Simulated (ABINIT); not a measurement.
**AlP (F-43m): changed settings of a GW run in ABINIT**

What do changed inputs do to GW on AlP (F-43m)?

Program: ABINIT 10.8.3. Level of theory: PBE and many-body steps on it, plane waves. Results are calculated unless marked as measured.

**1. The starting structure**

It takes space group F-43m (No. 216, cubic). Conventional cell: a = 5.473 Å, b = 5.473 Å, c = 5.473 Å, α = 90.00°, β = 90.00°, γ = 90.00°. Al has 4 P at 2.37 Å nearest. P has 4 Al at 2.37 Å nearest. Farther neighbours are not listed.

As a file:

```cif
data_structure
_symmetry_space_group_name_H-M 'P 1'
_symmetry_Int_Tables_number 1
_cell_length_a 3.8700
_cell_length_b 3.8700
_cell_length_c 3.8700
_cell_angle_alpha 60.000
_cell_angle_beta 60.000
_cell_angle_gamma 60.000
_cell_volume 40.98
loop_
_atom_site_label
_atom_site_type_symbol
_atom_site_fract_x
_atom_site_fract_y
_atom_site_fract_z
_atom_site_occupancy
Al1 Al 0.00000 0.00000 0.00000 1
P2 P 0.75000 0.75000 0.75000 1
```

The cell and positions are those that the Materials Project relaxed with its own functionals (PBE, PBE+U or r2SCAN), kept fixed.

**2. Screening, 6×6×6 mesh, 158 bands, screening to 217.7 eV**

This step: ABINIT 10.8.3; RPA screening on PBE, plane waves, norm-conserving pseudopotentials.

The RPA dielectric matrix is built and inverted for each q.

Contents of run.abi:

```
acell 3*1.0 Angstrom
rprim 
  -0.000000000000 2.736483713000 2.736483713000
  2.736483713000 -0.000000000000 2.736483713000
  2.736483713000 2.736483713000 -0.000000000000
ntypat 2
znucl 13 15
natom 2
typat 1 2
xred 
  0.000000000000 0.000000000000 0.000000000000
  0.750000000000 0.750000000000 0.750000000000
pp_dirpath "pseudos"
pseudos "Al.upf, P.upf"
ecut 18
ngkpt 6 6 6
nshiftk 1
shiftk 0 0 0
kptopt 1
chksymbreak 0
istwfk *1
occopt 1
irdwfk 1
optdriver 3
nband 158
ecuteps 8
inclvkb 2
awtr 1
symchi 1
indata_prefix "in"
outdata_prefix "out"
tmpdata_prefix "tmp"
```

The run is started by

```bash
$ OMP_NUM_THREADS=1 mpirun -n 8 abinit run.abi > log
```

Output:

```text
.Version 10.8.3 of ABINIT. v10.8.2 released Aug 2026.

 Symmetries : space group F-4 3 m (#216); Bravais cF (face-center cubic)
[... echo of the input left out ...]
== DATASET  1 ==================================================================
-   mpi_nproc: 8, omp_nthreads: 1 (-1 if OMP is not activated)

--- !DatasetInfo
iteration_state: {dtset: 1, }
dimensions: {natom: 2, nkpt: 16, mband: 158, nsppol: 1, nspinor: 1, nspden: 1, mpw: 1018, }
cutoff_energies: {ecut:  18.0, pawecutdg:  -1.0, }
electrons: {nelect:   8.00000000E+00, charge:   0.00000000E+00, occopt:   1.00000000E+00, tsmear:   1.00000000E-02, }

 SCREENING: Calculation of the susceptibility and dielectric matrices

 Based on a program developped by R.W. Godby, V. Olevano, G. Onida, and L. Reining.
 Incorporated in ABINIT by V. Olevano, G.-M. Rignanese, and M. Torrent.
.Using double precision arithmetic ; gwpc =  8

[... cell and pseudopotentials left out ...]
--------------------------------------------------------------------------------

 ==== K-mesh for the wavefunctions ====
 Number of points in the irreducible wedge :    16
[... list of points left out ...]
 Together with 24 symmetry operations and time-reversal symmetry
 yields   216 points in the full Brillouin Zone.

 ==== Q-mesh for the screening function ====
 Number of points in the irreducible wedge :    16
[... list of points left out ...]
 Together with 24 symmetry operations and time-reversal symmetry
 yields   216 points in the full Brillouin Zone.

 setmesh: FFT mesh size selected  =    24x   24x   24
          total number of points  =        13824

 vcoul_init : cutoff-mode = AUXILIARY_FUNCTION
 q-points for optical limit:   1
     1)      0.000010    0.000020    0.000030

- screening: taking advantage of time-reversal symmetry
- Maximum band index for partially occupied states nbvw = 4
- Remaining bands to be divided among processors   nbcw = 154
- Number of bands treated by each node ~19

 Number of electrons calculated from density =    8.0000; Expected =    8.0000
 average of density, n =  0.028926
 r_s =    2.0209
 omega_plasma =   16.4058 [eV]

 calculating chi0 at frequencies [eV] :
  1    0.000000E+00    0.000000E+00
  2    0.000000E+00    1.640582E+01

--------------------------------------------------------------------------------
  q-point number  1        q = ( 0.000000, 0.000000, 0.000000) [r.l.u.]
--------------------------------------------------------------------------------
[... chi0 elements left out ...]
 For q-point:  0.000010 0.000020 0.000030
  dielectric constant =   8.3296
  dielectric constant without local fields =   9.5863

  Average fulfillment of the sum rule on Im[epsilon] for q-point    1 :     91.94  [%]
[... wings left out ...]
  q-point number  2        q = ( 0.166667, 0.000000, 0.000000) [r.l.u.]
--------------------------------------------------------------------------------
[... chi0 elements left out ...]
  Average fulfillment of the sum rule on Im[epsilon] for q-point    2 :     93.80  [%]

 [... 14 further q-points ...]
```

It took 45 s on 8 MPI ranks of Intel Xeon Platinum 8488C (Sapphire Rapids), shared host; peak memory 1.5 GiB; 5.9 min of CPU time.

This step gave:

| Item | Value |
| --- | --- |
| ε∞ with local fields, on this mesh, along the program's q direction | 8.330 |
| the same without local fields | 9.586 |
| plasma frequency | 16.41 eV |
| plane waves in the screening matrix | 307 |

Local fields lower ε∞ by 13 %.

**3. Base**

The self-energy is evaluated for the states that the input lists, and the levels follow from it, in one-shot runs by the linearised quasiparticle equation.

This step: G0W0 on PBE, plane waves, norm-conserving pseudopotentials.

run.abi: that of step 2 with these lines changed.

```diff
@@ -23,8 +23,17 @@
 irdwfk 1
-optdriver 3
+optdriver 4
 nband 158
+gwcalctyp 0
+ecutsigx 18
+symsigma 1
+nkptgw 2
+kptgw 
+  0.0000000000 0.0000000000 0.0000000000
+  0.5000000000 0.5000000000 0.0000000000
+bdgw 
+  2 8
+  3 6
 ecuteps 8
-inclvkb 2
-awtr 1
-symchi 1
+irdscr 1
+ppmodel 1
 indata_prefix "in"
```

Output:

```text
.Version 10.8.3 of ABINIT. v10.8.2 released Aug 2026.

 Symmetries : space group F-4 3 m (#216); Bravais cF (face-center cubic)
[... echo of the input left out ...]
== DATASET  1 ==================================================================
-   mpi_nproc: 8, omp_nthreads: 1 (-1 if OMP is not activated)

--- !DatasetInfo
iteration_state: {dtset: 1, }
dimensions: {natom: 2, nkpt: 16, mband: 158, nsppol: 1, nspinor: 1, nspden: 1, mpw: 1018, }
cutoff_energies: {ecut:  18.0, pawecutdg:  -1.0, }
electrons: {nelect:   8.00000000E+00, charge:   0.00000000E+00, occopt:   1.00000000E+00, tsmear:   1.00000000E-02, }

 SIGMA: Calculation of the GW corrections

 Based on a program developped by R.W. Godby, V. Olevano, G. Onida, and L. Reining.
 Incorporated in ABINIT by V. Olevano, G.-M. Rignanese, and M. Torrent.
.Using double precision arithmetic ; gwpc =  8

[... cell and pseudopotentials left out ...]
--------------------------------------------------------------------------------

 ==== K-mesh for the wavefunctions ====
 Number of points in the irreducible wedge :    16
[... list of points left out ...]
 Together with 24 symmetry operations and time-reversal symmetry
 yields   216 points in the full Brillouin Zone.

 ==== Q-mesh for screening function ====
 Number of points in the irreducible wedge :    16
[... list of points left out ...]
 Together with 24 symmetry operations and time-reversal symmetry
 yields   216 points in the full Brillouin Zone.

 vcoul_init : cutoff-mode = AUXILIARY_FUNCTION
 q-points for optical limit:   1
     1)      0.000010    0.000020    0.000030
 setmesh: FFT mesh size selected  =    27x   27x   27
          total number of points  =        19683

 Number of electrons calculated from density =    8.0000; Expected =    8.0000
 average of density, n =  0.028926
 r_s =    2.0209
 omega_plasma =   16.4058 [eV]

 === KS Band Gaps ===
  >>>> For spin  1
   Minimum direct gap =   3.2230 [eV], located at k-point      :   0.0000  0.0000  0.0000
   Fundamental gap    =   1.5875 [eV], Top of valence bands at :   0.0000  0.0000  0.0000
                                       Bottom of conduction at :   0.5000  0.5000  0.0000
 SIGMA fundamental parameters:
 PLASMON POLE MODEL  1
 number of plane-waves for SigmaX                  965
 number of plane-waves for SigmaC and W            307
 number of plane-waves for wavefunctions           965
 number of bands                                   158
 number of independent spin polarizations            1
 number of spinorial components                      1
 number of k-points in IBZ                          16
 number of q-points in IBZ                          16
 number of symmetry operations                      24
 number of k-points in BZ                          216
 number of q-points in BZ                          216
 number of frequencies for dSigma/dE                 9
 frequency step for dSigma/dE [eV]                0.25
 number of omega for Sigma on real axis              0
 max omega for Sigma on real axis  [eV]           0.00
 zcut for avoiding poles [eV]                     0.10

 EPSILON^-1 parameters (SCR file):
 dimension of the eps^-1 matrix on file            307
 dimension of the eps^-1 matrix used               307
 number of plane-waves for wavefunctions           965
 number of bands                                   158
 number of q-points in IBZ                          16
 number of frequencies                               2
 number of real frequencies                          1
 number of imag frequencies                          1

 matrix elements of self-energy operator (all in [eV])

 Perturbative Calculation

--- !SelfEnergy_ee
iteration_state: {dtset: 1, }
kpoint     : [   0.000,    0.000,    0.000, ]
spin       : 1
KS_gap     :    3.223
QP_gap     :    4.125
Delta_QP_KS:    0.902
data: !SigmaeeData |
     Band     E0 <VxcDFT>   SigX SigC(E0)      Z dSigC/dE  Sig(E)    E-E0       E
        2   3.774 -11.875 -14.037   1.140   0.764  -0.309 -12.656  -0.782   2.993
        3   3.774 -11.875 -14.037   1.140   0.764  -0.309 -12.656  -0.782   2.993
        4   3.774 -11.875 -14.037   1.140   0.764  -0.309 -12.656  -0.782   2.993
        5   6.997 -10.060  -5.680  -4.225   0.778  -0.285  -9.940   0.121   7.118
        6   8.322  -9.522  -4.977  -4.301   0.775  -0.290  -9.333   0.190   8.512
        7   8.322  -9.522  -4.977  -4.301   0.775  -0.290  -9.333   0.190   8.512
        8   8.322  -9.522  -4.977  -4.301   0.775  -0.290  -9.333   0.190   8.512

--- !SelfEnergy_ee
iteration_state: {dtset: 1, }
kpoint     : [   0.500,    0.500,    0.000, ]
spin       : 1
KS_gap     :    3.678
QP_gap     :    4.582
Delta_QP_KS:    0.904
data: !SigmaeeData |
     Band     E0 <VxcDFT>   SigX SigC(E0)      Z dSigC/dE  Sig(E)    E-E0       E
        3   1.684 -10.943 -13.997   1.886   0.753  -0.328 -11.822  -0.880   0.804
        4   1.684 -10.943 -13.997   1.886   0.753  -0.328 -11.822  -0.880   0.804
        5   5.362  -8.272  -4.607  -3.634   0.793  -0.261  -8.247   0.025   5.387
        6   6.246  -8.990  -5.063  -3.743   0.789  -0.267  -8.845   0.144   6.390

== END DATASET(S) ==============================================================
================================================================================

 -outvars: echo values of variables after computation  --------
           etotal      0.0000000000E+00
            nband         158
             nkpt          16
          spgroup         216
 [... the other variables as echoed above ...]

 Calculation completed.
```

It took 19 s on 8 MPI ranks; peak memory 1.9 GiB.

This step gave:

```yaml
g0w0_gap_on_the_points_computed: 2.394 eV
starting_gap_on_the_mesh: 1.587 eV
k_of_the_valence_top: 0, 0, 0
k_of_the_conduction_bottom: 0.5, 0.5, 0
z_at_the_valence_top: 0.764
z_at_the_conduction_bottom: 0.793
least_direct_g0w0_gap_on_the_computed_points: 4.125 eV
```

The gap on the mesh goes from 1.59 eV to 2.39 eV, a correction of +0.81 eV.

**4. No symmetry in the self-energy**

run.abi: that of step 3 with these lines changed.

```diff
@@ -27,3 +27,3 @@
 ecutsigx 18
-symsigma 1
+symsigma 0
 nkptgw 2
```

Output:

```text
.Version 10.8.3 of ABINIT. v10.8.2 released Aug 2026.

 Symmetries : space group F-4 3 m (#216); Bravais cF (face-center cubic)
[... echo of the input left out ...]
== DATASET  1 ==================================================================
-   mpi_nproc: 8, omp_nthreads: 1 (-1 if OMP is not activated)

--- !DatasetInfo
iteration_state: {dtset: 1, }
dimensions: {natom: 2, nkpt: 16, mband: 158, nsppol: 1, nspinor: 1, nspden: 1, mpw: 1018, }
cutoff_energies: {ecut:  18.0, pawecutdg:  -1.0, }
electrons: {nelect:   8.00000000E+00, charge:   0.00000000E+00, occopt:   1.00000000E+00, tsmear:   1.00000000E-02, }

 SIGMA: Calculation of the GW corrections

 Based on a program developped by R.W. Godby, V. Olevano, G. Onida, and L. Reining.
 Incorporated in ABINIT by V. Olevano, G.-M. Rignanese, and M. Torrent.
.Using double precision arithmetic ; gwpc =  8

[... cell and pseudopotentials left out ...]
--------------------------------------------------------------------------------

 ==== K-mesh for the wavefunctions ====
 Number of points in the irreducible wedge :    16
[... list of points left out ...]
 Together with 24 symmetry operations and time-reversal symmetry
 yields   216 points in the full Brillouin Zone.

 ==== Q-mesh for screening function ====
 Number of points in the irreducible wedge :    16
[... list of points left out ...]
 Together with 24 symmetry operations and time-reversal symmetry
 yields   216 points in the full Brillouin Zone.

 vcoul_init : cutoff-mode = AUXILIARY_FUNCTION
 q-points for optical limit:   1
     1)      0.000010    0.000020    0.000030
 setmesh: FFT mesh size selected  =    27x   27x   27
          total number of points  =        19683

 Number of electrons calculated from density =    8.0000; Expected =    8.0000
[...]
number of omega for Sigma on real axis              0
 max omega for Sigma on real axis  [eV]           0.00
 zcut for avoiding poles [eV]                     0.10

 EPSILON^-1 parameters (SCR file):
 dimension of the eps^-1 matrix on file            307
 dimension of the eps^-1 matrix used               307
 number of plane-waves for wavefunctions           965
 number of bands                                   158
 number of q-points in IBZ                          16
 number of frequencies                               2
 number of real frequencies                          1
 number of imag frequencies                          1

 matrix elements of self-energy operator (all in [eV])

 Perturbative Calculation

--- !SelfEnergy_ee
iteration_state: {dtset: 1, }
kpoint     : [   0.000,    0.000,    0.000, ]
spin       : 1
KS_gap     :    3.223
QP_gap     :    4.125
Delta_QP_KS:    0.902
data: !SigmaeeData |
     Band     E0 <VxcDFT>   SigX SigC(E0)      Z dSigC/dE  Sig(E)    E-E0       E
        2   3.774 -11.875 -14.037   1.140   0.764  -0.309 -12.656  -0.782   2.993
        3   3.774 -11.875 -14.037   1.140   0.764  -0.309 -12.656  -0.782   2.993
        4   3.774 -11.875 -14.037   1.140   0.764  -0.309 -12.656  -0.782   2.993
[...]
--- !SelfEnergy_ee
iteration_state: {dtset: 1, }
kpoint     : [   0.500,    0.500,    0.000, ]
spin       : 1
KS_gap     :    3.678
QP_gap     :    4.582
Delta_QP_KS:    0.904
data: !SigmaeeData |
     Band     E0 <VxcDFT>   SigX SigC(E0)      Z dSigC/dE  Sig(E)    E-E0       E
[...]
5   5.362  -8.272  -4.607  -3.634   0.793  -0.261  -8.247   0.025   5.386
        6   6.246  -8.990  -5.063  -3.743   0.789  -0.267  -8.845   0.144   6.390

== END DATASET(S) ==============================================================
================================================================================

 -outvars: echo values of variables after computation  --------
           etotal      0.0000000000E+00
            nband         158
             nkpt          16
          spgroup         216
 [... the other variables as echoed above ...]

 Calculation completed.
```

It took 2.9 min on 8 MPI ranks; peak memory 1.9 GiB; 23 min of CPU time.

This step gave:

| Item | Value |
| --- | --- |
| G0W0 gap on the points computed | 2.393 eV |
| starting gap on the mesh | 1.587 eV |
| k of the valence top | 0, 0, 0 |
| k of the conduction bottom | 0.5, 0.5, 0 |
| Z at the valence top | 0.764 |
| Z at the conduction bottom | 0.793 |
| least direct G0W0 gap on the computed points | 4.125 eV |

Against G0W0 in ABINIT (6×6×6 mesh, 158 bands, screening to 217.7 eV, Godby-Needs plasmon pole), the gap moves by −0.001 eV.

**5. Smaller part of the screening matrix**

run.abi: that of step 4 with these lines changed.

```diff
@@ -27,3 +27,3 @@
 ecutsigx 18
-symsigma 0
+symsigma 1
 nkptgw 2
@@ -35,3 +35,3 @@
   3 6
-ecuteps 8
+ecuteps 2
 irdscr 1
```

Output:

```text
.Version 10.8.3 of ABINIT. v10.8.2 released Aug 2026.

 Symmetries : space group F-4 3 m (#216); Bravais cF (face-center cubic)
[... echo of the input left out ...]
== DATASET  1 ==================================================================
-   mpi_nproc: 8, omp_nthreads: 1 (-1 if OMP is not activated)

--- !DatasetInfo
iteration_state: {dtset: 1, }
dimensions: {natom: 2, nkpt: 16, mband: 158, nsppol: 1, nspinor: 1, nspden: 1, mpw: 1018, }
cutoff_energies: {ecut:  18.0, pawecutdg:  -1.0, }
electrons: {nelect:   8.00000000E+00, charge:   0.00000000E+00, occopt:   1.00000000E+00, tsmear:   1.00000000E-02, }

 SIGMA: Calculation of the GW corrections

 Based on a program developped by R.W. Godby, V. Olevano, G. Onida, and L. Reining.
 Incorporated in ABINIT by V. Olevano, G.-M. Rignanese, and M. Torrent.
.Using double precision arithmetic ; gwpc =  8

[... cell and pseudopotentials left out ...]
--------------------------------------------------------------------------------

 ==== K-mesh for the wavefunctions ====
 Number of points in the irreducible wedge :    16
[... list of points left out ...]
 Together with 24 symmetry operations and time-reversal symmetry
 yields   216 points in the full Brillouin Zone.

 ==== Q-mesh for screening function ====
 Number of points in the irreducible wedge :    16
[... list of points left out ...]
 Together with 24 symmetry operations and time-reversal symmetry
 yields   216 points in the full Brillouin Zone.

 vcoul_init : cutoff-mode = AUXILIARY_FUNCTION
 q-points for optical limit:   1
     1)      0.000010    0.000020    0.000030
 setmesh: FFT mesh size selected  =    27x   27x   27
          total number of points  =        19683

 Number of electrons calculated from density =    8.0000; Expected =    8.0000
[...]
number of omega for Sigma on real axis              0
 max omega for Sigma on real axis  [eV]           0.00
 zcut for avoiding poles [eV]                     0.10

 EPSILON^-1 parameters (SCR file):
 dimension of the eps^-1 matrix on file            307
 dimension of the eps^-1 matrix used                27
 number of plane-waves for wavefunctions           965
 number of bands                                   158
 number of q-points in IBZ                          16
 number of frequencies                               2
 number of real frequencies                          1
 number of imag frequencies                          1

 matrix elements of self-energy operator (all in [eV])

 Perturbative Calculation

--- !SelfEnergy_ee
iteration_state: {dtset: 1, }
kpoint     : [   0.000,    0.000,    0.000, ]
spin       : 1
KS_gap     :    3.223
QP_gap     :    3.973
Delta_QP_KS:    0.750
data: !SigmaeeData |
     Band     E0 <VxcDFT>   SigX SigC(E0)      Z dSigC/dE  Sig(E)    E-E0       E
        2   3.774 -11.875 -14.037   1.733   0.777  -0.286 -12.208  -0.334   3.441
        3   3.774 -11.875 -14.037   1.733   0.777  -0.286 -12.208  -0.334   3.441
        4   3.774 -11.875 -14.037   1.733   0.777  -0.286 -12.208  -0.334   3.441
[...]
--- !SelfEnergy_ee
iteration_state: {dtset: 1, }
kpoint     : [   0.500,    0.500,    0.000, ]
spin       : 1
KS_gap     :    3.678
QP_gap     :    4.346
Delta_QP_KS:    0.668
data: !SigmaeeData |
     Band     E0 <VxcDFT>   SigX SigC(E0)      Z dSigC/dE  Sig(E)    E-E0       E
[...]
5   5.362  -8.272  -4.607  -3.486   0.797  -0.255  -8.129   0.143   5.505
        6   6.246  -8.990  -5.063  -3.517   0.795  -0.259  -8.665   0.325   6.571

== END DATASET(S) ==============================================================
================================================================================

 -outvars: echo values of variables after computation  --------
           etotal      0.0000000000E+00
            nband         158
             nkpt          16
          spgroup         216
 [... the other variables as echoed above ...]

 Calculation completed.
```

Run time: 2.6 s. Hardware: 8 MPI ranks; peak memory 0.11 GiB; 19 s of CPU time.

Numbers from this step:

```yaml
g0w0_gap_on_the_points_computed: 2.064 eV
starting_gap_on_the_mesh: 1.587 eV
k_of_the_valence_top: 0, 0, 0
k_of_the_conduction_bottom: 0.5, 0.5, 0
z_at_the_valence_top: 0.777
z_at_the_conduction_bottom: 0.797
least_direct_g0w0_gap_on_the_computed_points: 3.973 eV
```

(Part 1 of 2 ends here.)

[Paths, hosts, dates, memory and timing lines, banners, echoed tables and standing remarks are left out of the program output.]

[Logs are printed without paths, hosts, clocks, repeated set-up lines and the standing remarks that a program may print on its own settings, such as how far it seeks lower states.]

[Runs of the session that timed out or met a known fault of the program may be left out.]

[Hosts, paths, dates, database ids (printed as entryN), source tags and the programs' standing remarks are cut or masked in the printed files.]

[G0W0 gaps are taken among the corrected bands and points alone; a level outside them can change the order at an edge.]

[Where the unnamed code stands beside ABINIT at settings called matched, ABINIT's density can come from a denser mesh and the files from another edition; pairs whose starting gaps differed by over 0.03 eV were left out, so agreement reads better than it is.]
